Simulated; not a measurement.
# AlN (P6_3mc): Mg_Al, q = +1

Aim: the structure, spin and electronic states of Mg_Al in AlN (P6_3mc) with charge +1. The model is a cell of 72 host atoms with 1 Al taken out and 1 Mg put in.

Program: an electronic-structure code. Level of theory: plane-wave PAW DFT, r2SCAN and HSE06; relaxation and single points of a defect supercell at fixed charge in a uniform background. Results are calculated unless marked as measured.

## (1) Starting point

The cell holds 72 atoms: 35 Al, 36 N and 1 Mg. Its edges and angles: a = 9.320 Å, b = 9.320 Å, c = 9.956 Å, α = 90.0°, β = 90.0°, γ = 120.0°. It derives from AlN (space group P6_3mc). Nearest the centre at fractional (0.444, 0.556, 0.500): Mg34 at 0.00 Å, N11 at 1.89 Å, N43 at 1.89 Å, N35 at 1.89 Å, N40 at 1.90 Å, Al9 at 3.07 Å, Al13 at 3.07 Å, Al41 at 3.07 Å. The cell carries charge +1.

As a file:

```xyz
72
Lattice="9.3196 0.0000 0.0000 -4.6598 8.0710 0.0000 0.0000 0.0000 9.9565" Properties=species:S:1:pos:R:3 pbc="T T T"
Al    1.5533    0.8968    2.4852
Al    0.0000    1.7936    4.9743
N     1.5533    0.8968    4.3848
N     0.0000    1.7936    1.8957
Al    1.5533    0.8968    7.4634
Al    0.0000    1.7936    9.9525
N     1.5533    0.8968    9.3631
N     0.0000    1.7936    6.8739
Al    0.0000    3.5871    2.4852
Al   -1.5533    4.4839    4.9743
N     0.0000    3.5871    4.3848
N    -1.5533    4.4839    1.8957
Al    0.0000    3.5871    7.4634
Al   -1.5533    4.4839    9.9525
N     0.0000    3.5871    9.3631
N    -1.5533    4.4839    6.8739
Al   -1.5533    6.2774    2.4852
Al   -3.1065    7.1742    4.9743
N    -1.5533    6.2774    4.3848
N    -3.1065    7.1742    1.8957
Al   -1.5533    6.2774    7.4634
Al   -3.1065    7.1742    9.9525
N    -1.5533    6.2774    9.3631
N    -3.1065    7.1742    6.8739
Al    4.6598    0.8968    2.4852
Al    3.1065    1.7936    4.9743
N     4.6598    0.8968    4.3848
N     3.1065    1.7936    1.8957
Al    4.6598    0.8968    7.4634
Al    3.1065    1.7936    9.9525
N     4.6598    0.8968    9.3631
N     3.1065    1.7936    6.8739
Al    3.1065    3.5871    2.4852
Mg    1.5533    4.4839    4.9743
N     3.1065    3.5871    4.3848
N     1.5533    4.4839    1.8957
Al    3.1065    3.5871    7.4634
Al    1.5533    4.4839    9.9525
N     3.1065    3.5871    9.3631
N     1.5533    4.4839    6.8739
Al    1.5533    6.2774    2.4852
Al    0.0000    7.1742    4.9743
N     1.5533    6.2774    4.3848
N     0.0000    7.1742    1.8957
Al    1.5533    6.2774    7.4634
Al    0.0000    7.1742    9.9525
N     1.5533    6.2774    9.3631
N     0.0000    7.1742    6.8739
Al    7.7663    0.8968    2.4852
Al    6.2130    1.7936    4.9743
N     7.7663    0.8968    4.3848
N     6.2130    1.7936    1.8957
Al    7.7663    0.8968    7.4634
Al    6.2130    1.7936    9.9525
N     7.7663    0.8968    9.3631
N     6.2130    1.7936    6.8739
Al    6.2130    3.5871    2.4852
Al    4.6598    4.4839    4.9743
N     6.2130    3.5871    4.3848
N     4.6598    4.4839    1.8957
Al    6.2130    3.5871    7.4634
Al    4.6598    4.4839    9.9525
N     6.2130    3.5871    9.3631
N     4.6598    4.4839    6.8739
Al    4.6598    6.2774    2.4852
Al    3.1065    7.1742    4.9743
N     4.6598    6.2774    4.3848
N     3.1065    7.1742    1.8957
Al    4.6598    6.2774    7.4634
Al    3.1065    7.1742    9.9525
N     4.6598    6.2774    9.3631
N     3.1065    7.1742    6.8739
```

The host's dielectric constants go in as inputs: (4.49, 4.49, 4.72) for the electrons alone, (8.15, 8.15, 9.65) with the ions, computed on the host (DFPT, PBEsol, on the r2SCAN cell), and a cell off the functional's own equilibrium shifts the ionic part.

The cell's shortest repeat is 9.3 Å.

The total moment is held at 2 μB.

## (2) Relaxing the atoms, r2SCAN

Random displacements of about 0.05 Å break the site symmetry at the start, so that the relaxation can reach a distorted minimum if there is one. Forces are taken at one point at (¼, ¼, ¼). The cell holds 1 electron fewer than the neutral one, with a uniform background that keeps it neutral on the whole. The moment is locked at 2 μB to get this spin state; other moments, where tried, are runs of their own.

qp1_M2.relax/input.yaml reads:

```yaml
crystal:
  lattice:
    - [3.10652185, 3.0e-08, 0.0]
    - [-1.55326095, 2.69032682, 0.0]
    - [0.0, 0.0, 4.97823886]
  atoms:
    - { symbol: Al, position: [0.666667, 0.333333, 0.499203] }
    - { symbol: Al, position: [0.333333, 0.666667, 0.999203] }
    - { symbol: "N", position: [0.666667, 0.333333, 0.880797] }
    - { symbol: "N", position: [0.333333, 0.666667, 0.380797] }
  supercell: [3, 3, 2]
  defects: [{ substitution: { at: 33, symbol: Mg } }]
total_charge: 1
basis:
  ecutwfc: 500
  xc_grid: 2
hamiltonian:
  xc: r2scan
  pseudopotentials: { kind: paw, paw: { folder: soft_1 } }
kpoints:
  mp_grid: { grid: [1, 1, 1], shift: [0.25, 0.25, 0.25] }
magnetization:
  spin_polarized: true
  initial_magnetization: 2
  spin_locking: { lock_magnetization: hard }
scf:
  occupations: { method: fixed }
  max_iter: 80
output:
  forces: true
  charged_corrections:
    epsilon: [4.49, 4.49, 4.72]
    static_epsilon: [8.15, 8.15, 9.65]
    defect_position: [0.444444, 0.555556, 0.499602]
relax:
  f_tol: 0.02
  max_steps: 60
  random_displacement: { amplitude: 0.05, seed: 2204 }
checkpoint:
  write: "../qp1_M2.relax.run"
  compress: false
  write_wavefunctions: true
  write_every: 100000
```

Run with:

```
> dft run input.yaml --threads 8 --pin off --max-ram 18841MiB --backend cpu --events-out ev --progress --plain --runs-dir out
```

Numbers of over 12 decimals in the logs are rounded to 6 here.

Output:

```text
[... repeated set-up lines and file paths are left out, and long positions are rounded to six places ...]
Warning: This run holds its total moment fixed (magnetization.spin_locking.lock_magnetization: hard) and mixes its density by anderson or broyden (scf.mixing.algorithm, typed or taken by auto). [...]
Engine: dft, aarch64-unknown-linux-gnu
Pseudopotentials: kind: paw
Pseudopotential: Al, paw, valence charge 3, recommended cutoff 500 eV (meta_gga), soft_1/Al.paw
Pseudopotential: N, paw, valence charge 5, recommended cutoff 500 eV (meta_gga), soft_1/N.paw
Pseudopotential: Mg, paw, valence charge 10, recommended cutoff 500 eV (meta_gga), soft_1/Mg.paw
Functional definition: r2SCAN
  parameter k0 = 0.174
  parameter k1 = 0.065
  parameter a1 = 4.9479
  exchange = r2scan_x(k0 = k0, k1 = k1, a1 = a1)
  correlation = r2scan_c
Crystal: 72 atoms, lattice volume = 748.907 Å³
Basis set: ecut = 500 eV, 18913 PW (Γ), exchange–correlation on 144×144×150 points (8 copies of the dense FFT grid, shifted against one another)
Bands: 220, of which v1, the nominal top of the filled ones, is band 147 counted from 1 (146 counted from 0)
Symmetry: 1 space group operations
k-points: 1
Non-local potential: Al, projectors of the file, l = 0: 2, l = 1: 2, l = 2: 1
Non-local potential: N, projectors of the file, l = 0: 2, l = 1: 2, l = 2: 1
Non-local potential: Mg, projectors of the file, l = 0: 3, l = 1: 2, l = 2: 1
PAW form: soft (Blöchl's): semilocal exchange-correlation on the pseudo side does not see the compensation charge
PAW frozen core: Al, regenerated for the run's functional (the file was generated under x = pbe(κ = 0.804, μ = 0.219515), c = pbe(β = 0.066725))
PAW frozen core: N, regenerated for the run's functional (the file was generated under x = pbe(κ = 0.804, μ = 0.219515), c = pbe(β = 0.066725))
PAW frozen core: Mg, regenerated for the run's functional (the file was generated under x = pbe(κ = 0.804, μ = 0.219515), c = pbe(β = 0.066725))
PAW one-centre angular grid: Al, 302 points (default); XC on 160 Gauss nodes
PAW one-centre angular grid: N, 302 points (default); XC on 160 Gauss nodes
PAW one-centre angular grid: Mg, 302 points (default); XC on 224 Gauss nodes
Initial density: superposition of atomic densities (chi_scale 0.1, normalization cell, long waves kept (reshape's long-wave potential 0.25 eV rms))
Starting moments: Σ|m| = 2 μB on 72 of 72 sites
Initial wavefunctions: pseudopotential atomic-orbital guess
Functional: x = r2scan, c = r2scan; τ floored in thin density (d = 2e-4 eV/Å³)
SCF iter   1: F=—  HF=-34852.333103 eV  |F-HF|=—  |Δ(HF+E_count)|=         —  Δρ=6.91e-2 (↑6.91e-2 ↓6.70e-2)  dr2=1.75e2  dr2_τ=4.81e0  dr2_m=1.07e-1  M=2.000 μB ∫|m|=2.003 μB  β_m=1.20  ethr=3.10e-3  ⟨swp⟩=5.0  Hψ=1370  notcnv=0  defer=136
preconditioner: auto → Resta (q_TF=auto, 2.335 Å⁻¹)  ε∞=3.3  [insulator: Δε(μ)=0.027 eV  Ē_g=15.145 eV  n_scr=156 (ndim 8)  ℏωp=22.9 eV  f_vac=0.000  ε∞_Penn≈3.3]
spin=Collinear: Resta preconditioning applied to the charge; magnetization (m = ρ↑ − ρ↓) channel mixes plain (no charge-response kernel on spin).
SCF iter   2: F=—  HF=-34817.248220 eV  |F-HF|=—  |Δ(HF+E_count)|=    3.51e1  Δρ=3.55e-2 (↑3.55e-2 ↓3.51e-2)  dr2=4.80e1  dr2_τ=3.83e-1  dr2_m=1.67e-2  M=2.000 μB ∫|m|=2.246 μB  β_m=1.20  ethr=3.10e-3  ⟨swp⟩=3.0  Hψ=766  notcnv=0  defer=138  κ⁻¹=1.0e0(r=1)
SCF iter   3: F=—  HF=-34812.420980 eV  |F-HF|=—  |Δ(HF+E_count)|=    4.83e0  Δρ=2.08e-2 (↑1.77e-2 ↓2.08e-2)  dr2=7.40e0  dr2_τ=8.43e-2  dr2_m=2.05e-1  M=2.000 μB ∫|m|=2.500 μB  β_m=1.20  ethr=3.10e-3  ⟨swp⟩=3.0  Hψ=622  notcnv=0  defer=137  κ⁻¹=7.9e-2(r=2)
SCF iter   4: F=—  HF=-34812.851668 eV  |F-HF|=—  |Δ(HF+E_count)|=   4.31e-1  Δρ=1.35e-2 (↑1.35e-2 ↓1.35e-2)  dr2=3.23e0  dr2_τ=4.08e-2  dr2_m=9.14e-3  M=2.000 μB ∫|m|=2.322 μB  β_m=1.20  ethr=2.52e-3  ⟨swp⟩=2.0  Hψ=461  notcnv=0  defer=141  κ⁻¹=1.6e-2(r=3)
SCF iter   5: F=—  HF=-34813.173853 eV  |F-HF|=—  |Δ(HF+E_count)|=   3.22e-1  Δρ=9.12e-3 (↑6.26e-3 ↓9.12e-3)  dr2=1.44e0  dr2_τ=2.21e-2  dr2_m=8.41e-2  M=2.000 μB ∫|m|=2.312 μB  β_m=1.20  ethr=1.10e-3  ⟨swp⟩=3.0  Hψ=597  notcnv=0  defer=141  κ⁻¹=2.8e-3(r=4)
SCF iter   6: F=—  HF=-34813.174813 eV  |F-HF|=—  |Δ(HF+E_count)|=   9.60e-4  Δρ=4.79e-3 (↑4.61e-3 ↓4.79e-3)  dr2=3.54e-1  dr2_τ=6.17e-3  dr2_m=4.33e-3  M=2.000 μB ∫|m|=2.271 μB  β_m=1.20  ethr=4.90e-4  ⟨swp⟩=2.5  Hψ=558  notcnv=0  defer=142  κ⁻¹=2.3e-3(r=5)
SCF iter   7: F=—  HF=-34813.209697 eV  |F-HF|=—  |Δ(HF+E_count)|=   3.49e-2  Δρ=1.92e-3 (↑1.20e-3 ↓1.92e-3)  dr2=4.72e-2  dr2_τ=1.61e-3  dr2_m=7.13e-3  M=2.000 μB ∫|m|=2.266 μB  β_m=1.20  ethr=1.20e-4  ⟨swp⟩=3.0  Hψ=574  notcnv=0  defer=142  κ⁻¹=1.1e-3(r=6)
SCF iter   8: F=—  HF=-34813.218283 eV  |F-HF|=—  |Δ(HF+E_count)|=   8.59e-3  Δρ=1.56e-3 (↑7.65e-4 ↓1.56e-3)  dr2=3.96e-2  dr2_τ=5.47e-4  dr2_m=3.16e-3  M=2.000 μB ∫|m|=2.268 μB  β_m=1.20  ethr=1.60e-5  ⟨swp⟩=2.0  Hψ=538  notcnv=0  defer=142  κ⁻¹=8.2e-5(r=7)
SCF iter   9: F=—  HF=-34813.217476 eV  |F-HF|=—  |Δ(HF+E_count)|=   8.07e-4  Δρ=5.93e-4 (↑5.56e-4 ↓5.93e-4)  dr2=5.89e-3  dr2_τ=1.47e-4  dr2_m=3.94e-4  M=2.000 μB ∫|m|=2.269 μB  β_m=1.20  ethr=1.35e-5  ⟨swp⟩=2.5  Hψ=549  notcnv=0  defer=142  κ⁻¹=5.3e-5(r=8)
SCF iter  10: F=—  HF=-34813.218096 eV  |F-HF|=—  |Δ(HF+E_count)|=   6.20e-4  Δρ=6.02e-4 (↑3.55e-4 ↓6.02e-4)  dr2=5.29e-3  dr2_τ=8.78e-5  dr2_m=4.60e-4  M=2.000 μB ∫|m|=2.269 μB  β_m=1.20  ethr=2.00e-6  ⟨swp⟩=2.0  Hψ=451  notcnv=0  defer=142  κ⁻¹=2.8e-5(r=8)
SCF iter  11: F=—  HF=-34813.218214 eV  |F-HF|=—  |Δ(HF+E_count)|=   1.17e-4  Δρ=2.27e-4 (↑2.14e-4 ↓2.27e-4)  dr2=8.64e-4  dr2_τ=1.46e-5  dr2_m=2.15e-5  M=2.000 μB ∫|m|=2.268 μB  β_m=1.20  ethr=1.80e-6  ⟨swp⟩=2.0  Hψ=546  notcnv=0  defer=142  κ⁻¹=5.7e-5(r=8)
SCF iter  12: F=—  HF=-34813.218410 eV  |F-HF|=—  |Δ(HF+E_count)|=   1.96e-4  Δρ=1.56e-4 (↑8.83e-5 ↓1.56e-4)  dr2=3.35e-4  dr2_τ=7.90e-6  dr2_m=3.61e-5  M=2.000 μB ∫|m|=2.267 μB  β_m=1.20  ethr=2.94e-7  ⟨swp⟩=2.0  Hψ=562  notcnv=0  defer=142  κ⁻¹=4.3e-5(r=8)
SCF iter  13: F=—  HF=-34813.218453 eV  |F-HF|=—  |Δ(HF+E_count)|=   4.29e-5  Δρ=9.28e-5 (↑5.26e-5 ↓9.28e-5)  dr2=1.61e-4  dr2_τ=1.71e-6  dr2_m=8.58e-6  M=2.000 μB ∫|m|=2.267 μB  β_m=1.20  ethr=1.14e-7  ⟨swp⟩=2.0  Hψ=467  notcnv=0  defer=142  κ⁻¹=2.7e-5(r=8)
SCF iter  14: F=—  HF=-34813.218456 eV  |F-HF|=—  |Δ(HF+E_count)|=   2.98e-6  Δρ=5.26e-5 (↑3.19e-5 ↓5.26e-5)  dr2=3.77e-5  dr2_τ=8.88e-7  dr2_m=4.38e-6  M=2.000 μB ∫|m|=2.267 μB  β_m=1.20  ethr=5.49e-8  ⟨swp⟩=2.0  Hψ=506  notcnv=0  defer=142  κ⁻¹=4.8e-5(r=8)
[...]
SCF iter   7: F=—  HF=-34815.626316 eV  |F-HF|=—  |Δ(HF+E_count)|=   5.79e-5  Δρ=3.89e-5 (↑3.64e-5 ↓3.89e-5)  dr2=2.81e-5  dr2_τ=5.97e-7  dr2_m=1.79e-6  M=2.000 μB ∫|m|=2.273 μB  β_m=1.20  ethr=5.12e-8  ⟨swp⟩=2.0  Hψ=598  notcnv=0  defer=130  κ⁻¹=2.6e-4(r=6)
SCF iter   8: F=—  HF=-34815.625818 eV  |F-HF|=—  |Δ(HF+E_count)|=   4.98e-4  Δρ=2.23e-5 (↑2.03e-5 ↓2.23e-5)  dr2=7.68e-6  dr2_τ=8.04e-8  dr2_m=1.71e-7  M=2.000 μB ∫|m|=2.273 μB  β_m=1.20  ethr=9.55e-9  ⟨swp⟩=2.0  Hψ=598  notcnv=0  defer=130  κ⁻¹=6.1e-5(r=7)
SCF iter   9: F=—  HF=-34815.625821 eV  |F-HF|=—  |Δ(HF+E_count)|=   3.00e-6  Δρ=1.55e-5 (↑1.27e-5 ↓1.55e-5)  dr2=3.56e-6  dr2_τ=3.65e-8  dr2_m=1.60e-7  M=2.000 μB ∫|m|=2.273 μB  β_m=1.20  ethr=2.61e-9  ⟨swp⟩=2.0  Hψ=543  notcnv=0  defer=130  κ⁻¹=1.6e-5(r=8)
SCF iter  10: F=—  HF=-34815.625822 eV  |F-HF|=—  |Δ(HF+E_count)|=   8.96e-7  Δρ=7.15e-6 (↑4.75e-6 ↓7.15e-6)  dr2=7.32e-7  dr2_τ=1.27e-8  dr2_m=4.44e-8  M=2.000 μB ∫|m|=2.273 μB  β_m=1.20  ethr=1.21e-9  ⟨swp⟩=2.0  Hψ=579  notcnv=0  defer=130  κ⁻¹=5.0e-6(r=8)
SCF iter  11: F=—  HF=-34815.625822 eV  |F-HF|=—  |Δ(HF+E_count)|=   1.42e-7  Δρ=2.43e-6 (↑2.00e-6 ↓2.43e-6)  dr2=9.33e-8  dr2_τ=1.73e-9  dr2_m=5.29e-9  M=2.000 μB ∫|m|=2.273 μB  β_m=1.20  ethr=3.40e-11  ⟨swp⟩=2.0  Hψ=1337  notcnv=0  κ⁻¹=7.0e-6(r=8)
SCF iter  12: F=-34815.625823 eV  HF=-34815.625823 eV  |F-HF|=1.56e-8  |Δ(HF+E_count)|=   2.41e-8  Δρ=1.59e-6 (↑1.29e-6 ↓1.59e-6)  dr2=3.80e-8  dr2_τ=6.80e-10  dr2_m=1.44e-9  M=2.000 μB ∫|m|=2.273 μB  ethr=3.17e-11  ⟨swp⟩=3.0  Hψ=994  notcnv=0
SCF 6 converged in 12 iterations: F = -34815.625823 eV  dr2 = 3.80e-8
relax step   6: F+E_penalty+E_count = -34815.62582252 eV  Δ(F+E_penalty+E_count) = -1.034e-2 eV  max|allowed force component| = 1.379e-2 eV/Å  Δτ_max = 0.0260 Å  (12 SCF iters, accepted)
NSCF: frozen V_eff on 1 k-points
the band table was solved once a step of the walk had ended and its energy, with any forces and stress, was formed, with the checks that follow a solve (2368 applications of the Hamiltonian). They found nothing against the state; [...]
iter 1 solved again at ethr=1.29e-11 eV; its pass at ethr=3.10e-3 eV (dr2=3.80e-8 eV) is discarded
SCF iter   1: F=—  HF=-34815.625823 eV  |F-HF|=—  |Δ(HF+E_count)|=         —  Δρ=1.59e-6 (↑1.29e-6 ↓1.59e-6)  dr2=3.79e-8  dr2_τ=6.80e-10  dr2_m=1.44e-9  M=2.000 μB ∫|m|=2.273 μB  β_m=1.20  ethr=1.29e-11  ⟨swp⟩=1.0  Hψ=1220  notcnv=0
SCF iter   2: F=-34815.625823 eV  HF=-34815.625823 eV  |F-HF|=1.06e-8  |Δ(HF+E_count)|=   1.22e-8  Δρ=1.01e-6 (↑9.64e-7 ↓1.01e-6)  dr2=1.92e-8  dr2_τ=2.75e-10  dr2_m=1.13e-10  M=2.000 μB ∫|m|=2.273 μB  ethr=1.29e-11  ⟨swp⟩=2.5  Hψ=743  notcnv=0
SCF 7 converged in 2 iterations: F = -34815.625823 eV  dr2 = 1.92e-8
NSCF: frozen V_eff on 1 k-points
the band table was solved once a step of the walk had ended and its energy, with any forces and stress, was formed, with the checks that follow a solve (1590 applications of the Hamiltonian). They found nothing against the state; [...]
SCF converged after 2 iterations
Stability not checked: this state was not tested for a lower state beside it, because the mixer in use, unlike msr1, does not test its closes by its own steps (another_mixer; see scf.mixing.algorithm and scf.lower_state_search)
Magnetization: 2.0000 μB (148.0000 up, 146.0000 down)
Absolute magnetization: 2.2765 μB (∫|ρ↑−ρ↓|, with the PAW one-centre terms)
Spin contamination: 0.0102 ħ² per cell (⟨S²⟩ above its minimum at these occupations)
Per-site moments (μB) at R_I (Å): [(-9.948859347806377e-6, 0.776525), (-0.000393743, 0.765503), (0.012769, 0.774056), [... 69 left out ...]
Free energy (F): -34815.625823 eV
Harris-Foulkes:  -34815.625823 eV  (|F-HF|=1.06e-8)
Internal energy: -34815.625823 eV  (E = F + TS)
E sigma→0 (E₀):  -34815.625823 eV
Fermi energy:    6.682125 (↑ 6.635715, ↓ 6.682125) eV
--- Per-component energies (eV) ---
  E_band       = 58.708340
  E_kinetic    = 5709.435558
  E_local      = -9458.866393  (includes V_loc(G=0)·N_el)
  E_nonlocal   = 1757.918219
  E_hartree    = 3497.713392
  E_xc         = -3446.089385
  E_vxc        = -4234.066648  (∫ρ·V_xc dr)
  E_paw        = -21607.056858  (= ΣΔE_a)
  E_vpaw       = -938.051233  (= ΣTr[D̂ρ^β])
  E_aug_tail   = 0.000369  (compensation charges beyond the density's cutoff)
  E_vtau       = 226.912047  (kinetic-family band-sum trace: ∫τ·v_τ [+ j·A + Jᵃ·Aᵃ] dr)
  E_ewald      = -11265.486400
  E_core_change = -3.194324  (= ΣΔE_core)
  E_smearing   = -0.000000  (= −TS)
  E_closure    = 0.000000  (closes the sum)
  E_deformation_potential = 17.233090  (in the stress; not in F)
  Σ components = -34815.625823   (vs F -34815.625823, Δ=0.00e0)
--- Forces (eV/Å), atoms counted from 1 ---
  atom   1  Al     0.00320295     0.00891684     0.00417604
  atom   2  Al     0.00091394     0.00714712    -0.00294575
  [... 6 atoms left out ...]
  atom   9  Al     0.01182607     0.00394788     0.00613668
  [... 1 atom left out ...]
  atom  11  N      0.00149066    -0.00245685    -0.00138583
  [... 1 atom left out ...]
  atom  13  Al     0.00114187     0.00034563     0.00531134
  [... 20 atoms left out ...]
  atom  34  Mg    -0.01379119    -0.00529469     0.00077781
  atom  35  N      0.00365805    -0.00841632    -0.00701315
  [... 1 atom left out ...]
  atom  37  Al    -0.00113191    -0.00014831     0.01266297
  [... 2 atoms left out ...]
  atom  40  N     -0.00305480    -0.00305764    -0.00948110
  atom  41  Al    -0.00042170    -0.00384791     0.00424212
  [... 1 atom left out ...]
  atom  43  N     -0.00245985     0.00989664    -0.00600849
  [... 1 atom left out ...]
  atom  45  Al    -0.00099193    -0.00087393     0.01125743
  [... 27 atoms left out ...]
  max |Σ_I F_I| component: 1.53e-2 eV/Å
--- Charged-cell corrections in eV (Makov–Payne, q = +1.000 e, ε = [8.150, 8.150, 9.650]) ---
  F (periodic)     = -34815.625823  (uncorrected; the corrections below are reported, never added to it)
  E_corr1          = +0.262777  (monopole, q²α_M/2ε̄L, of the cell on which ε is isotropic)
  F Makov-Payne    = -34815.363045  (F + E_corr1; no measured alignment; for a localised charge, not one spread in a band: unchecked)
  no potential alignment in this run, which stands beside a crystal: run the host's input off dft write-host-input, and read the two finished runs by dft place-levels (neither reads a slab, a wire or a sheet, whose cell leaves a vacuum)
--- Band table (eV) ---
  k-point 0 ↑: bands = ["-68.9195", "-34.0680", "-34.0462", "-34.0114", [... 212 left out ...] "17.8196", "17.8712", "17.9249", "17.9722"]
  k-point 0 ↓: bands = ["-68.9071", "-34.0464", "-34.0190", "-33.9983", [... 212 left out ...] "17.8725", "17.9075", "17.9672", "18.0087"]
--- Relaxed structure (6 steps of the walk, 5 accepted, 0 SCFs on fresh bases) ---
  F+E_penalty+E_count = -34815.62582252 eV   max|allowed force component| = 1.379e-2 eV/Å
  atoms:
    - { symbol: Al, position: [0.221577, 0.110497, 0.249263] }
    - { symbol: Al, position: [0.107934, 0.219477, 0.500387] }
    [... 6 atoms left out ...]
    - { symbol: Al, position: [0.219229, 0.442196, 0.248218] }
    [... 1 atom left out ...]
    - { symbol: N, position: [0.204736, 0.435420, 0.437229] }
    [... 1 atom left out ...]
    - { symbol: Al, position: [0.216942, 0.441696, 0.751014] }
    [... 20 atoms left out ...]
    - { symbol: Mg, position: [0.443282, 0.555998, 0.493981] }
    - { symbol: N, position: [0.565760, 0.434246, 0.435645] }
    [... 1 atom left out ...]
    - { symbol: Al, position: [0.557800, 0.441880, 0.751751] }
    [... 2 atoms left out ...]
    - { symbol: N, position: [0.444555, 0.555499, 0.705888] }
    - { symbol: Al, position: [0.557211, 0.780020, 0.248178] }
    [... 1 atom left out ...]
    - { symbol: N, position: [0.564282, 0.794790, 0.437461] }
    [... 1 atom left out ...]
    - { symbol: Al, position: [0.558130, 0.782753, 0.751305] }
    [... 27 atoms left out ...]
```

Run time: 2.5 min. Hardware: 8 threads of Arm Neoverse V1, shared host; peak memory 2.8 GiB.

The steps of the relaxation:

```tsv
step	energy less that of the first step (eV)	largest force component (eV/Å)
1	0.0000	2.2278
2	-1.5986	1.1723
3	-2.3289	0.6352
4	-2.3970	0.2385
5	-2.3934	0.2431
6	-2.4074	0.0138
```

Relaxation step 5 was tried and not accepted.

The atoms that moved most (Å, from the sites as typed, ahead of the random displacement, the mean shift of all atoms taken out):

```tsv
atom	dx	dy	dz	length
N35	0.144	-0.081	-0.050	0.172
N40	0.002	0.000	0.152	0.152
N11	-0.120	-0.072	-0.034	0.144
N43	0.003	0.138	-0.031	0.142
Mg34	-0.012	0.004	-0.058	0.060
Al33	0.020	-0.011	-0.047	0.052
Al26	-0.006	-0.041	0.022	0.047
Al58	0.031	0.028	0.021	0.046
```

The largest force component ends at 0.0138 eV/Å, within the tolerance of 0.02 eV/Å. The energy fell by 2.41 eV, counted from the randomly displaced start.

Neighbours of Mg34 at the end:

```tsv
atom	distance (Å)
N11	2.007
N43	2.008
N35	2.055
N40	2.110
N36	2.996
Al9	3.043
Al41	3.043
Al33	3.079
Al10	3.111
Al42	3.111
Al2	3.131
Al66	3.135
```

(Part 1 of 2 ends here.)

[Logs are printed without paths, hosts, clocks, repeated set-up lines and the standing remarks that a program may print on its own settings, such as how far it seeks lower states.]

[Hosts, paths, dates, database ids (printed as entryN), source tags and the programs' standing remarks are cut or masked in the printed files.]

[A defect's name tells the site on which it was built; relaxed atoms can leave that site.]

[For some hosts the program warned that the k-mesh of the response run may be too coarse for force constants and the static dielectric constant; such warnings are not shown here.]
